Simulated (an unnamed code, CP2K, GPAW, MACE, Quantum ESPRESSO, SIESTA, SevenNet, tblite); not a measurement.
# CP2K runs on rock-salt LaS, size series (64 atoms), part 2 of 2

Aim: run rock-salt LaS, size series (64 atoms) in CP2K and see how near its forces come to a plane-wave reference.

Program: CP2K 2026.2; the method stands at each step. Banners, paths, timers and routine set-up lines are dropped from the logs unmarked, and long logs keep their key lines alone; longer cuts are marked.

So far. Step 2 (PBE, DZVP-MOLOPT-SR, 600/50 Ry, diagonalisation): Forces lie 13 % from the reference's.

## Step 3: PBE, DZVP-MOLOPT-SR, 300/50 Ry, diagonalisation

Method: Kohn-Sham DFT, PBE, GTH-PBE pseudopotentials, Gaussian and plane waves, DZVP-MOLOPT-SR-GTH, diagonalisation.

input.inp

```
&GLOBAL
  PROJECT cell
  RUN_TYPE ENERGY_FORCE
  PRINT_LEVEL LOW
&END GLOBAL
&FORCE_EVAL
  METHOD QS
  STRESS_TENSOR ANALYTICAL
  &DFT
    BASIS_SET_FILE_NAME BASIS_MOLOPT
    BASIS_SET_FILE_NAME BASIS_MOLOPT_UCL
    POTENTIAL_FILE_NAME GTH_POTENTIALS
    &MGRID
      CUTOFF 300
      REL_CUTOFF 50
    &END MGRID
    &QS
      EPS_DEFAULT 1.0E-12
    &END QS
    &SCF
      SCF_GUESS ATOMIC
      EPS_SCF 5.0E-06
      MAX_SCF 200
      ADDED_MOS 43
      &DIAGONALIZATION
        ALGORITHM STANDARD
      &END DIAGONALIZATION
      &SMEAR ON
        METHOD FERMI_DIRAC
        ELECTRONIC_TEMPERATURE [K] 580
      &END SMEAR
      &MIXING
        METHOD BROYDEN_MIXING
        ALPHA 0.15
        NBROYDEN 12
      &END MIXING
      &PRINT
        &RESTART OFF
        &END RESTART
      &END PRINT
    &END SCF
    &XC
      &XC_FUNCTIONAL PBE
      &END XC_FUNCTIONAL
    &END XC
    &PRINT
      &MULLIKEN ON
      &END MULLIKEN
      &HIRSHFELD ON
        SHAPE_FUNCTION DENSITY
      &END HIRSHFELD
      &MO ON
        EIGENVALUES T
        OCCUPATION_NUMBERS T
        MO_INDEX_RANGE 261 284
        &EACH
          QS_SCF 0
        &END EACH
        ADD_LAST NUMERIC
      &END MO
    &END PRINT
  &END DFT
  &SUBSYS
    &CELL
      A 11.70800 0.00000 0.00000
      B 0.00000 11.70800 0.00000
      C 0.00000 0.00000 11.70800
    &END CELL
    &COORD
      La 0.02400 0.02330 0.02740
      S 2.83181 0.05070 11.70777
      La 0.03372 2.91541 2.89316
      S 2.92911 2.81624 2.91424
      La 2.95159 0.07001 2.92466
      S 0.04145 11.65789 2.98402
      La 2.98835 2.93040 0.10432
      S 0.05034 3.03097 0.12844
      La 0.01440 0.05034 5.83691
      S 2.89515 11.66456 5.76783
      La 11.67557 2.96798 8.75676
      S 2.80910 2.90651 8.85066
      La 2.95135 11.68423 8.83439
      S 0.06100 0.02740 8.75290
      La 2.91998 3.07241 5.74160
      S 11.69196 3.02219 5.80998
      La 11.68564 5.85985 11.63319
      S 2.95639 5.86887 0.10514
      La 0.10432 8.78884 3.09267
      S 2.81472 8.76836 2.88895
[... 40 atom lines left out ...]
      La 8.80746 5.79768 8.75466
      S 5.93432 5.82485 8.76039
      La 8.81425 8.84422 5.82180
      S 5.76537 8.82561 5.85622
    &END COORD
    &KIND La
      BASIS_SET DZVP-MOLOPT-SR-GTH-q11
      POTENTIAL GTH-PBE-q11
    &END KIND
    &KIND S
      BASIS_SET DZVP-MOLOPT-SR-GTH-q6
      POTENTIAL GTH-PBE-q6
    &END KIND
  &END SUBSYS
  &PRINT
    &FORCES ON
    &END FORCES
    &STRESS_TENSOR ON
    &END STRESS_TENSOR
  &END PRINT
&END FORCE_EVAL
```

Run with:

```
$ OMP_NUM_THREADS=2 cp2k.psmp -i input.inp > output.txt
```

Numbers of over 12 decimals in the logs are rounded to 6 here.

Log:

```text
CP2K| version string:                                       CP2K version 2026.2
 CP2K| Input file name                                                 input.inp
 GLOBAL| Basis set file name                                        BASIS_MOLOPT
 GLOBAL| Potential file name                                      GTH_POTENTIALS
 GLOBAL| Run type                                                   ENERGY_FORCE
 GLOBAL| Total number of message passing processes                             1
 GLOBAL| Number of threads for this process                                    2
[... lines left out ...]
                        Smear method:                                FERMI_DIRAC
[... lines left out ...]
 Number of electrons:                                                        544
[... lines left out ...]
  Step     Update method    Convergence         Total energy    Change
[... lines left out ...]
  *** SCF run converged in    15 steps ***
[... lines left out ...]
  Fermi energy:                                                 0.385534
  Total energy:                                             -1344.890380
  Total energy (extrapolated to T->0):                      -1344.879168
[... lines left out ...]
 MO| E(Fermi):            0.385534 a.u.         10.490906 eV
[... lines left out ...]
     64       S      2       6.000          6.194                        -0.194
  Total Charge                                                            0.001
 !-----------------------------------------------------------------------------!
 ENERGY| Total FORCE_EVAL ( QS ) energy [hartree]          -1344.890866
 FORCES| Atomic forces [hartree/bohr]
 FORCES|   Atom     x               y               z               |f|
 FORCES|      1 -1.30343419E-02  4.49224558E-03  5.56156957E-04   1.37979581E-02
 FORCES|      2  9.84776829E-03 -5.70684778E-03 -2.07316519E-03   1.15691255E-02
 FORCES|      3 -5.24218798E-03 -4.39747782E-03  1.13875610E-02   1.32851380E-02
[...]
FORCES|     63 -2.01954408E-03 -4.23008664E-03 -1.03421772E-03   4.80018724E-03
 FORCES|     64  1.19767010E-02 -4.28294398E-03  2.94028127E-03   1.30548930E-02
 FORCES| Sum    -1.80388032E-05 -8.64001157E-06  5.42920650E-06
 FORCES| Total atomic force                                       2.07249729E-05
 STRESS| Analytical stress tensor [bar]
 STRESS|                        x                   y                   z
 STRESS|      x        4.09570191004E+04   6.01960099601E+01  -1.00396678493E+01
 STRESS|      y        6.01960099601E+01   3.69604828160E+04  -3.47515347761E+02
 STRESS|      z       -1.00396678493E+01  -3.47515347761E+02   3.95313529806E+04
 STRESS| 1/3 Trace                                             3.91496182990E+04
```

Compared with the plane-wave run:

```
r.m.s. force component                          : 0.462 eV/Å
r.m.s. difference of force components           : 58.62 meV/Å
longest difference of force vectors             : 187.3 meV/Å
force difference over r.m.s. force              : 12.91 %
slope of forces against the reference's         : 1.009
correlation of force components                 : 0.992
pressure                                        : 3.915 GPa
pressure difference                             : 0.6316 GPa
energy less the same-level run's                : 0.0156 meV/atom
r.m.s. force difference from the same-level run : 0.362 meV/Å
```

This is a coarse setting, run to see what it loses.

Against the first run (13 %), the force difference from the reference is 13 %: the change moves forces by 0.36 meV/Å r.m.s., so most of the difference comes from elsewhere.

## Step 4: Side by side

Differences are against the plane-wave reference, forces as r.m.s. over components; share is that over the reference's r.m.s. force, slope the least-squares factor from reference forces to these. Total energies of different programs have different zeros and aren't compared.

```csv
run,"Δ force, r.m.s. (meV/Å)",share (%),slope,Δ pressure (GPa),cores
reference,-,-,-,-,4
"CP2K PBE, DZVP-MOLOPT-SR, 600/50 Ry, diagonalisation",58.7,12.9,1.009,0.632,4
"CP2K PBE, DZVP-MOLOPT-SR, 300/50 Ry, diagonalisation (coarse)",58.6,12.9,1.009,0.632,2
```

Rows marked coarse were listed beforehand as settings not expected to be converged; some can still land near the reference.

Mean charges by element (e), by run and scheme:

```csv
run,scheme,La,S
reference,Löwdin,+0.23,-0.17
"CP2K PBE, DZVP-MOLOPT-SR, 600/50 Ry, diagonalisation",Mulliken,+0.35,-0.35
"CP2K PBE, DZVP-MOLOPT-SR, 600/50 Ry, diagonalisation",Hirshfeld,+0.20,-0.20
```

The reference's Löwdin charges lack the electrons that the projection spills, 0.028 e an atom on average.

Within one program, basis, potentials and functional, energies share a zero. Each run against its twin at the usual cutoff or grid and solver:

```csv
run,twin,Δ energy (meV/atom),"Δ force, r.m.s. (meV/Å)"
"CP2K PBE, DZVP-MOLOPT-SR, 300/50 Ry, diagonalisation","DZVP-MOLOPT-SR, 600/50 Ry, diagonalisation",0.0156,0.362
```

A second geometry, displaced anew (every atom was moved at random, 0.06 Å r.m.s. a Cartesian component), gives an energy difference that all programs can be tested on. The reference puts it at 4.485 meV/atom.

| run | energy less the first geometry's (meV/atom) | error (meV/atom) | force share at the second geometry (%) |
| --- | --- | --- | --- |
| CP2K PBE, DZVP-MOLOPT-SR, 600/50 Ry, diagonalisation | 3.258 | -1.23 | 11.2 |
| CP2K PBE, DZVP-MOLOPT-SR, 300/50 Ry, diagonalisation | 3.256 | -1.23 | 11.2 |

Further runs of this program without a result: CP2K GFN1-xTB, diagonalisation (not converged).

## Step 5: Outcome

```yaml
nearest_in_forces: a tie at 13 % of 2 runs: CP2K PBE, DZVP-MOLOPT-SR, 600/50 Ry, diagonalisation; CP2K PBE, DZVP-MOLOPT-SR, 300/50 Ry, diagonalisation (coarse)
```

The PBE run in local orbitals, coarse settings apart, differs by 13 % (CP2K PBE, DZVP-MOLOPT-SR, 600/50 Ry, diagonalisation); basis, grid and potentials can all enter. Runs with settings chosen to be coarse differ by 13 % (CP2K PBE, DZVP-MOLOPT-SR, 300/50 Ry, diagonalisation), their programs' other errors included. Charges hang on scheme and program or settings: among these rows the mean for S runs from -0.35 to -0.17 e. All runs miss the energy difference between the two geometries, 4.48 meV/atom in the reference, by about 1.2 meV/atom. The reference's pressure of 3.3 GPa belongs to a cell and atoms that aren't relaxed at this level. The electronic-structure runs sample only Γ, in a cell whose shortest periodic width is 12 Å, which is coarse for a cell with partly filled levels. Spin–orbit coupling is left out, which matters for the levels of the heavy elements.

[Also dropped from logs without a mark: logging warnings of Python, and SIESTA's first energy breakdown and zero terms.]

[Logs are printed without paths, hosts, clocks, repeated set-up lines and the standing remarks that a program may print on its own settings, such as how far it seeks lower states.]

[Hosts, paths, dates, database ids (printed as entryN), source tags and the programs' standing remarks are cut or masked in the printed files.]

[This study's Quantum ESPRESSO runs used version 7.5.]
